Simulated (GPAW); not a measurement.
Two runs on SnO2 (Cassiterite).

It takes space group P4_2/mnm (No. 136, tetragonal). The conventional cell has a = 4.738 Å, b = 4.738 Å, c = 3.187 Å, α = 90.00°, β = 90.00°, γ = 90.00°. Nearest to Sn lie 6 O at 2.05 to 2.06 Å. Nearest to O lie 3 Sn at 2.05 to 2.06 Å. Farther neighbours and most contacts between anions are not listed.

```
Sn O
1.0
     4.73800    0.00000    0.00000
     0.00000    4.73800    0.00000
     0.00000    0.00000    3.18650
Sn O
2 4
Direct
  0.00000 0.00000 0.00000
  0.50000 0.50000 0.50000
  0.30710 0.30710 0.00000
  0.19290 0.80710 0.50000
  0.69290 0.69290 0.00000
  0.80710 0.19290 0.50000
```

The cell and positions come from the Crystallography Open Database and are kept as given unless a step says otherwise.

The first (GPAW, one-shot HSE06 on PBE, PAW, 4×4×6 mesh, static) moved the gap on the mesh from 1.31 eV to 3.05 eV.

What gap does the second give (GPAW, one-shot Hartree-Fock on PBE, PAW, 4×4×6 mesh, static)?

11.34 eV, that is +8.29 eV from the first. Without screening, exchange opens the gap far too much.

Wall times in the study that this comes from, which may hold more runs than are used here (GPAW, SnO2, 6 atoms, cutoff 600 eV), all on 8 MPI ranks of Arm Neoverse V2, shared host:

| run | level | k-mesh | wall time |
| --- | --- | --- | --- |
| SCF | PBE | 6×6×8 | 25 s |
| hybrid levels | HSE06 on PBE | 4×4×6 | 3.2 s |
| hybrid levels | Hartree-Fock on PBE | 4×4×6 | 3.5 s |

Each time is that of one step. Some steps read the files of earlier runs, which need not all be listed here.

[Paths, hosts, dates, memory and timing lines, banners, echoed tables and standing remarks are left out of the program output.]

[Logs are printed without paths, hosts, clocks, repeated set-up lines and the standing remarks that a program may print on its own settings, such as how far it seeks lower states.]

[Runs of the session that timed out or met a known fault of the program may be left out.]

[Hosts, paths, dates, database ids (printed as entryN), source tags and the programs' standing remarks are cut or masked in the printed files.]
